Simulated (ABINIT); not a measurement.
## Li3OBr (Pm-3m): G0W0 with and without spin-orbit coupling

Is the spin-orbit change of the gap of Li3OBr (Pm-3m) the same in DFT and in GW?

Method: PBEsol and many-body steps on it, plane waves, in ABINIT 10.8.3.

### Step 1. The structure

Symmetry: Pm-3m, No. 221, cubic system. The conventional cell has a = 3.949 Å, b = 3.949 Å, c = 3.949 Å, α = 90.00°, β = 90.00°, γ = 90.00°. Nearest to Li lie 2 O at 1.97 Å and 8 Li at 2.79 Å and 4 Br at 2.79 Å. Nearest to Br lie 12 Li at 2.79 Å. O has 6 Li at 1.97 Å nearest. Farther neighbours and most contacts between anions are not listed.

As a file:

```cif
data_structure
_symmetry_space_group_name_H-M 'P 1'
_symmetry_Int_Tables_number 1
_cell_length_a 3.9486
_cell_length_b 3.9486
_cell_length_c 3.9486
_cell_angle_alpha 90.000
_cell_angle_beta 90.000
_cell_angle_gamma 90.000
_cell_volume 61.57
loop_
_atom_site_label
_atom_site_type_symbol
_atom_site_fract_x
_atom_site_fract_y
_atom_site_fract_z
_atom_site_occupancy
Li1 Li 0.50000 0.00000 0.00000 1
Li2 Li 0.00000 0.00000 0.50000 1
Li3 Li 0.00000 0.50000 0.00000 1
Br4 Br 0.50000 0.50000 0.50000 1
O5 O 0.00000 0.00000 0.00000 1
```

The cell and positions are those that the Materials Project relaxed with its own functionals (PBE, PBE+U or r2SCAN), kept fixed.

### Step 2. Empty states on the mesh, 2×2×2 mesh, 45 bands

This step: ABINIT 10.8.3; DFT, PBEsol, plane waves, norm-conserving pseudopotentials.

The sums over transitions need many empty states on a uniform mesh; this step solves for them.

The input, run.abi:

```
acell 3*1.0 Angstrom
rprim 
  3.948643000000 0.000000000000 0.000000000000
  0.000000000000 3.948643000000 0.000000000000
  0.000000000000 0.000000000000 3.948643000000
ntypat 3
znucl 3 35 8
natom 5
typat 1 1 1 2 3
xred 
  0.500000000000 0.000000000000 0.000000000000
  0.000000000000 0.000000000000 0.500000000000
  0.000000000000 0.500000000000 0.000000000000
  0.500000000000 0.500000000000 0.500000000000
  0.000000000000 0.000000000000 0.000000000000
pp_dirpath "pseudos"
pseudos "Li.upf, Br.upf, O.upf"
ecut 36
ngkpt 2 2 2
nshiftk 1
shiftk 0 0 0
kptopt 1
chksymbreak 0
iscf -2
irdden 1
istwfk *1
nband 45
nbdbuf 4
tolwfr 1e-09
nstep 60
prtvol 0
indata_prefix "in"
outdata_prefix "out"
tmpdata_prefix "tmp"
```

Launch:

```bash
$ OMP_NUM_THREADS=1 mpirun -n 4 abinit run.abi > log
```

Numbers of over 12 decimals in the logs are rounded to 6 here.

The program printed:

```text
.Version 10.8.3 of ABINIT. v10.8.2 released Aug 2026.

 Symmetries : space group Pm -3 m (#221); Bravais cP (primitive cubic)
[... echo of the input left out ...]
== DATASET  1 ==================================================================
-   mpi_nproc: 4, omp_nthreads: 1 (-1 if OMP is not activated)

--- !DatasetInfo
iteration_state: {dtset: 1, }
dimensions: {natom: 5, nkpt: 4, mband: 45, nsppol: 1, nspinor: 1, nspden: 1, mpw: 4337, }
cutoff_energies: {ecut:  36.0, pawecutdg:  -1.0, }
[...]
0.81547    0.83494    0.83494    0.83494    0.84292    0.84292    0.84292    0.87873
   0.92117    1.09736    1.09736    1.18962    1.18962    1.18962    1.36017    1.36017
   1.38695    1.38695    1.38695    1.39923    1.39923
 prteigrs : prtvol=0 or 1, do not print more k-points.

== END DATASET(S) ==============================================================
================================================================================

 -outvars: echo values of variables after computation  --------
            nband          45
             nkpt           4
          spgroup         221
 [... the other variables as echoed above ...]

 Calculation completed.
```

Elapsed: 6.9 s, on 4 MPI ranks of AMD EPYC 9R14 (Zen 4), shared host; peak memory 0.32 GiB.

This step gave:

```
gap                                                           : 4.314 eV
k of the valence top                                          : 0.5, 0.5, 0
k of the conduction bottom                                    : 0.5, 0.5, 0
least direct gap                                              : 4.314 eV
k points computed                                             : 4
lowest point of the top converged band, above the valence top : 30.49 eV
```

On this mesh the gap is 4.314 eV.

The density comes from a self-consistent run that is not shown.

### Step 3. Screening, 2×2×2 mesh, 41 bands, screening to 98 eV

The RPA dielectric matrix is built and inverted for each q.

This step: RPA screening on PBEsol, plane waves, norm-conserving pseudopotentials.

Changes to run.abi since step 2:

```diff
@@ -23,10 +23,11 @@
 chksymbreak 0
-iscf -2
-irdden 1
 istwfk *1
-nband 45
-nbdbuf 4
-tolwfr 1e-09
-nstep 60
-prtvol 0
+occopt 1
+irdwfk 1
+optdriver 3
+nband 41
+ecuteps 3.6
+inclvkb 0
+awtr 1
+symchi 1
 indata_prefix "in"
```

The program printed:

```text
.Version 10.8.3 of ABINIT. v10.8.2 released Aug 2026.

 Symmetries : space group Pm -3 m (#221); Bravais cP (primitive cubic)
[... echo of the input left out ...]
== DATASET  1 ==================================================================
-   mpi_nproc: 4, omp_nthreads: 1 (-1 if OMP is not activated)

--- !DatasetInfo
iteration_state: {dtset: 1, }
dimensions: {natom: 5, nkpt: 4, mband: 41, nsppol: 1, nspinor: 1, nspden: 1, mpw: 4337, }
cutoff_energies: {ecut:  36.0, pawecutdg:  -1.0, }
electrons: {nelect:   2.20000000E+01, charge:   0.00000000E+00, occopt:   1.00000000E+00, tsmear:   1.00000000E-02, }

 SCREENING: Calculation of the susceptibility and dielectric matrices

 Based on a program developped by R.W. Godby, V. Olevano, G. Onida, and L. Reining.
 Incorporated in ABINIT by V. Olevano, G.-M. Rignanese, and M. Torrent.
.Using double precision arithmetic ; gwpc =  8

[... cell and pseudopotentials left out ...]
--------------------------------------------------------------------------------

 ==== K-mesh for the wavefunctions ====
 Number of points in the irreducible wedge :     4
[... list of points left out ...]
 Together with 48 symmetry operations and time-reversal symmetry
 yields     8 points in the full Brillouin Zone.

 ==== Q-mesh for the screening function ====
 Number of points in the irreducible wedge :     4
[... list of points left out ...]
 Together with 48 symmetry operations and time-reversal symmetry
 yields     8 points in the full Brillouin Zone.

 setmesh: FFT mesh size selected  =    27x   27x   27
          total number of points  =        19683

 vcoul_init : cutoff-mode = AUXILIARY_FUNCTION
 q-points for optical limit:   1
     1)      0.000010    0.000020    0.000030

- screening: taking advantage of time-reversal symmetry
- Maximum band index for partially occupied states nbvw = 11
- Remaining bands to be divided among processors   nbcw = 30
- Number of bands treated by each node ~7

 Number of electrons calculated from density =   22.0000; Expected =   22.0000
 average of density, n =  0.052952
 r_s =    1.6520
 omega_plasma =   22.1971 [eV]

 calculating chi0 at frequencies [eV] :
  1    0.000000E+00    0.000000E+00
  2    0.000000E+00    2.219713E+01

--------------------------------------------------------------------------------
  q-point number  1        q = ( 0.000000, 0.000000, 0.000000) [r.l.u.]
--------------------------------------------------------------------------------
[... chi0 elements left out ...]
 For q-point:  0.000010 0.000020 0.000030
  dielectric constant =   4.6898
  dielectric constant without local fields =   5.2333

  Average fulfillment of the sum rule on Im[epsilon] for q-point    1 :     40.75  [%]
[... wings left out ...]
  q-point number  2        q = ( 0.500000, 0.000000, 0.000000) [r.l.u.]
--------------------------------------------------------------------------------
[... chi0 elements left out ...]
  Average fulfillment of the sum rule on Im[epsilon] for q-point    2 :     53.00  [%]

 [... 2 further q-points ...]
```

It took 3 s on 4 MPI ranks; peak memory 0.12 GiB; 11 s of CPU time.

This step gave:

- ε∞ with local fields, on this mesh, along the program's q direction: 4.690
- the same without local fields: 5.233
- plasma frequency: 22.20 eV
- plane waves in the screening matrix: 147

Local fields lower ε∞ by 10 %. On a Γ-centred mesh this coarse the value itself is usually too large, while a short band sum pulls it down.

### Step 4. Scalar-relativistic

The self-energy is evaluated for the states that the input lists, and the levels follow from it, in one-shot runs by the linearised quasiparticle equation.

This step: G0W0 on PBEsol, plane waves, norm-conserving pseudopotentials.

Changes to run.abi since step 3:

```diff
@@ -26,8 +26,17 @@
 irdwfk 1
-optdriver 3
+optdriver 4
 nband 41
+gwcalctyp 0
+ecutsigx 36
+symsigma 1
+nkptgw 2
+kptgw 
+  0.5000000000 0.5000000000 0.0000000000
+  0.0000000000 0.0000000000 0.0000000000
+bdgw 
+  10 13
+  9 14
 ecuteps 3.6
-inclvkb 0
-awtr 1
-symchi 1
+irdscr 1
+ppmodel 1
 indata_prefix "in"
```

The program printed:

```text
.Version 10.8.3 of ABINIT. v10.8.2 released Aug 2026.

 Symmetries : space group Pm -3 m (#221); Bravais cP (primitive cubic)
[... echo of the input left out ...]
== DATASET  1 ==================================================================
-   mpi_nproc: 4, omp_nthreads: 1 (-1 if OMP is not activated)

--- !DatasetInfo
iteration_state: {dtset: 1, }
dimensions: {natom: 5, nkpt: 4, mband: 41, nsppol: 1, nspinor: 1, nspden: 1, mpw: 4337, }
cutoff_energies: {ecut:  36.0, pawecutdg:  -1.0, }
electrons: {nelect:   2.20000000E+01, charge:   0.00000000E+00, occopt:   1.00000000E+00, tsmear:   1.00000000E-02, }

 SIGMA: Calculation of the GW corrections

 Based on a program developped by R.W. Godby, V. Olevano, G. Onida, and L. Reining.
 Incorporated in ABINIT by V. Olevano, G.-M. Rignanese, and M. Torrent.
.Using double precision arithmetic ; gwpc =  8

[... cell and pseudopotentials left out ...]
--------------------------------------------------------------------------------

 ==== K-mesh for the wavefunctions ====
 Number of points in the irreducible wedge :     4
[... list of points left out ...]
 Together with 48 symmetry operations and time-reversal symmetry
 yields     8 points in the full Brillouin Zone.

 ==== Q-mesh for screening function ====
 Number of points in the irreducible wedge :     4
[... list of points left out ...]
 Together with 48 symmetry operations and time-reversal symmetry
 yields     8 points in the full Brillouin Zone.

 vcoul_init : cutoff-mode = AUXILIARY_FUNCTION
 q-points for optical limit:   1
     1)      0.000010    0.000020    0.000030
 setmesh: FFT mesh size selected  =    45x   45x   45
          total number of points  =        91125

 Number of electrons calculated from density =   22.0000; Expected =   22.0000
 average of density, n =  0.052952
 r_s =    1.6520
 omega_plasma =   22.1971 [eV]

 === KS Band Gaps ===
  >>>> For spin  1
   Minimum direct gap =   4.3144 [eV], located at k-point      :   0.5000  0.5000  0.0000
   Fundamental gap    =   4.3144 [eV], Top of valence bands at :   0.5000  0.5000  0.0000
                                       Bottom of conduction at :   0.5000  0.5000  0.0000
 SIGMA fundamental parameters:
 PLASMON POLE MODEL  1
 number of plane-waves for SigmaX                 4337
 number of plane-waves for SigmaC and W            147
 number of plane-waves for wavefunctions          4337
 number of bands                                    41
 number of independent spin polarizations            1
 number of spinorial components                      1
 number of k-points in IBZ                           4
 number of q-points in IBZ                           4
 number of symmetry operations                      48
 number of k-points in BZ                            8
 number of q-points in BZ                            8
 number of frequencies for dSigma/dE                 9
 frequency step for dSigma/dE [eV]                0.25
 number of omega for Sigma on real axis              0
 max omega for Sigma on real axis  [eV]           0.00
 zcut for avoiding poles [eV]                     0.10

 EPSILON^-1 parameters (SCR file):
 dimension of the eps^-1 matrix on file            147
 dimension of the eps^-1 matrix used               147
 number of plane-waves for wavefunctions          4337
 number of bands                                    41
 number of q-points in IBZ                           4
 number of frequencies                               2
 number of real frequencies                          1
 number of imag frequencies                          1

 matrix elements of self-energy operator (all in [eV])

 Perturbative Calculation

--- !SelfEnergy_ee
iteration_state: {dtset: 1, }
kpoint     : [   0.500,    0.500,    0.000, ]
spin       : 1
KS_gap     :    4.314
QP_gap     :    5.860
Delta_QP_KS:    1.545
data: !SigmaeeData |
     Band     E0 <VxcDFT>   SigX SigC(E0)      Z dSigC/dE  Sig(E)    E-E0       E
       10   2.069 -17.937 -22.866   4.484   0.773  -0.294 -18.281  -0.343   1.726
       11   2.069 -17.937 -22.866   4.484   0.773  -0.294 -18.281  -0.343   1.726
       12   6.384  -8.321  -3.567  -3.323   0.839  -0.191  -7.119   1.202   7.586
       13   8.003  -9.861  -5.063  -3.226   0.835  -0.198  -8.549   1.312   9.314

--- !SelfEnergy_ee
iteration_state: {dtset: 1, }
kpoint     : [   0.000,    0.000,    0.000, ]
spin       : 1
KS_gap     :    4.885
QP_gap     :    6.513
Delta_QP_KS:    1.628
data: !SigmaeeData |
     Band     E0 <VxcDFT>   SigX SigC(E0)      Z dSigC/dE  Sig(E)    E-E0       E
        9   1.658 -16.895 -21.658   4.248   0.778  -0.285 -17.295  -0.400   1.257
       10   1.658 -16.895 -21.658   4.248   0.778  -0.285 -17.295  -0.400   1.257
       11   1.658 -16.895 -21.658   4.248   0.778  -0.285 -17.295  -0.400   1.257
       12   6.543 -10.001  -5.160  -3.366   0.833  -0.201  -8.773   1.228   7.771
       13   8.158  -8.488  -3.732  -3.324   0.836  -0.196  -7.290   1.198   9.356
       14   8.158  -8.488  -3.732  -3.324   0.836  -0.196  -7.290   1.198   9.356

== END DATASET(S) ==============================================================
================================================================================

 -outvars: echo values of variables after computation  --------
           etotal      0.0000000000E+00
            nband          41
             nkpt           4
          spgroup         221
 [... the other variables as echoed above ...]

 Calculation completed.
```

Elapsed: 3.6 s, on 4 MPI ranks; peak memory 0.58 GiB; 13 s of CPU time.

This step gave:

- G0W0 gap on the points computed: 5.86 eV
- starting gap on the mesh: 4.314 eV
- k of the valence top: 0.5, 0.5, 0
- k of the conduction bottom: 0.5, 0.5, 0
- Z at the valence top: 0.773
- Z at the conduction bottom: 0.839
- least direct G0W0 gap on the computed points: 5.86 eV

The gap on the mesh goes from 4.31 eV to 5.86 eV, a correction of +1.55 eV.

### Step 5. Empty states on the mesh, 2×2×2 mesh, 90 bands

This step: DFT, PBEsol with spin-orbit coupling, plane waves, norm-conserving pseudopotentials.

Changes to run.abi since step 4:

```diff
@@ -18,2 +18,3 @@
 ecut 36
+nspinor 2
 ngkpt 2 2 2
@@ -23,20 +24,10 @@
 chksymbreak 0
+iscf -2
+irdden 1
 istwfk *1
-occopt 1
-irdwfk 1
-optdriver 4
-nband 41
-gwcalctyp 0
-ecutsigx 36
-symsigma 1
-nkptgw 2
-kptgw 
-  0.5000000000 0.5000000000 0.0000000000
-  0.0000000000 0.0000000000 0.0000000000
-bdgw 
-  10 13
-  9 14
-ecuteps 3.6
-irdscr 1
-ppmodel 1
+nband 90
+nbdbuf 8
+tolwfr 1e-09
+nstep 60
+prtvol 0
 indata_prefix "in"
```

The program printed:

```text
.Version 10.8.3 of ABINIT. v10.8.2 released Aug 2026.

 Symmetries : space group Pm -3 m (#221); Bravais cP (primitive cubic)
[... echo of the input left out ...]
== DATASET  1 ==================================================================
-   mpi_nproc: 4, omp_nthreads: 1 (-1 if OMP is not activated)

--- !DatasetInfo
iteration_state: {dtset: 1, }
dimensions: {natom: 5, nkpt: 4, mband: 90, nsppol: 1, nspinor: 2, nspden: 1, mpw: 4337, }
cutoff_energies: {ecut:  36.0, pawecutdg:  -1.0, }
[...]
1.19167    1.19167    1.19167    1.19167    1.36019    1.36019    1.36019    1.36019
   1.38052    1.38052    1.39029    1.39029    1.39029    1.39029    1.39923    1.39923
   1.39924    1.39925
 prteigrs : prtvol=0 or 1, do not print more k-points.

== END DATASET(S) ==============================================================
================================================================================

 -outvars: echo values of variables after computation  --------
            nband          90
             nkpt           4
          spgroup         221
 [... the other variables as echoed above ...]

 Calculation completed.
```

Run time: 42 s. Hardware: 4 MPI ranks; peak memory 0.4 GiB.

Numbers from this step:

- gap: 4.290 eV
- k of the valence top: 0.5, 0.5, 0
- k of the conduction bottom: 0.5, 0.5, 0
- least direct gap: 4.290 eV
- k points computed: 4
- lowest point of the top converged band, above the valence top: 30.48 eV

On this mesh the gap is 4.290 eV.

The density comes from a self-consistent run that is not shown, made with spin-orbit coupling and fully relativistic files.

### Step 6. Screening, 2×2×2 mesh, 82 bands, screening to 98 eV

This step: RPA screening on PBEsol with spin-orbit coupling, plane waves, norm-conserving pseudopotentials.

Changes to run.abi since step 5:

```diff
@@ -24,10 +24,11 @@
 chksymbreak 0
-iscf -2
-irdden 1
 istwfk *1
-nband 90
-nbdbuf 8
-tolwfr 1e-09
-nstep 60
-prtvol 0
+occopt 1
+irdwfk 1
+optdriver 3
+nband 82
+ecuteps 3.6
+inclvkb 0
+awtr 1
+symchi 1
 indata_prefix "in"
```

The program printed:

```text
.Version 10.8.3 of ABINIT. v10.8.2 released Aug 2026.

 Symmetries : space group Pm -3 m (#221); Bravais cP (primitive cubic)
[... echo of the input left out ...]
== DATASET  1 ==================================================================
-   mpi_nproc: 4, omp_nthreads: 1 (-1 if OMP is not activated)

--- !DatasetInfo
iteration_state: {dtset: 1, }
dimensions: {natom: 5, nkpt: 4, mband: 82, nsppol: 1, nspinor: 2, nspden: 1, mpw: 4337, }
cutoff_energies: {ecut:  36.0, pawecutdg:  -1.0, }
electrons: {nelect:   2.20000000E+01, charge:   0.00000000E+00, occopt:   1.00000000E+00, tsmear:   1.00000000E-02, }

 SCREENING: Calculation of the susceptibility and dielectric matrices

 Based on a program developped by R.W. Godby, V. Olevano, G. Onida, and L. Reining.
 Incorporated in ABINIT by V. Olevano, G.-M. Rignanese, and M. Torrent.
.Using double precision arithmetic ; gwpc =  8

[... cell and pseudopotentials left out ...]
--------------------------------------------------------------------------------

 ==== K-mesh for the wavefunctions ====
 Number of points in the irreducible wedge :     4
[... list of points left out ...]
 Together with 48 symmetry operations and time-reversal symmetry
 yields     8 points in the full Brillouin Zone.

 ==== Q-mesh for the screening function ====
 Number of points in the irreducible wedge :     4
[... list of points left out ...]
 Together with 48 symmetry operations and time-reversal symmetry
 yields     8 points in the full Brillouin Zone.

 setmesh: FFT mesh size selected  =    27x   27x   27
          total number of points  =        19683

 vcoul_init : cutoff-mode = AUXILIARY_FUNCTION
 q-points for optical limit:   1
     1)      0.000010    0.000020    0.000030

- screening: taking advantage of time-reversal symmetry
- Maximum band index for partially occupied states nbvw = 22
- Remaining bands to be divided among processors   nbcw = 60
- Number of bands treated by each node ~15

 Number of electrons calculated from density =   22.0000; Expected =   22.0000
 average of density, n =  0.052952
 r_s =    1.6520
 omega_plasma =   22.1971 [eV]

 calculating chi0 at frequencies [eV] :
  1    0.000000E+00    0.000000E+00
  2    0.000000E+00    2.219713E+01

--------------------------------------------------------------------------------
  q-point number  1        q = ( 0.000000, 0.000000, 0.000000) [r.l.u.]
--------------------------------------------------------------------------------
[... chi0 elements left out ...]
 For q-point:  0.000010 0.000020 0.000030
  dielectric constant =   4.6976
  dielectric constant without local fields =   5.2421

  Average fulfillment of the sum rule on Im[epsilon] for q-point    1 :     40.75  [%]
[... wings left out ...]
  q-point number  2        q = ( 0.500000, 0.000000, 0.000000) [r.l.u.]
--------------------------------------------------------------------------------
[... chi0 elements left out ...]
  Average fulfillment of the sum rule on Im[epsilon] for q-point    2 :     52.91  [%]

 [... 2 further q-points ...]
```

The job ended after 6.5 s (4 MPI ranks; peak memory 0.78 GiB).

Numbers from this step:

| Property | Result |
| --- | --- |
| ε∞ with local fields, on this mesh, along the program's q direction | 4.698 |
| the same without local fields | 5.242 |
| plasma frequency | 22.20 eV |
| plane waves in the screening matrix | 147 |

(Continued in part 2 of 2.)

[Paths, hosts, dates, memory and timing lines, banners, echoed tables and standing remarks are left out of the program output.]

[Logs are printed without paths, hosts, clocks, repeated set-up lines and the standing remarks that a program may print on its own settings, such as how far it seeks lower states.]

[Runs of the session that timed out or met a known fault of the program may be left out.]

[Hosts, paths, dates, database ids (printed as entryN), source tags and the programs' standing remarks are cut or masked in the printed files.]

[G0W0 gaps are taken among the corrected bands and points alone; a level outside them can change the order at an edge.]

[Where the unnamed code stands beside ABINIT at settings called matched, ABINIT's density can come from a denser mesh and the files from another edition; pairs whose starting gaps differed by over 0.03 eV were left out, so agreement reads better than it is.]
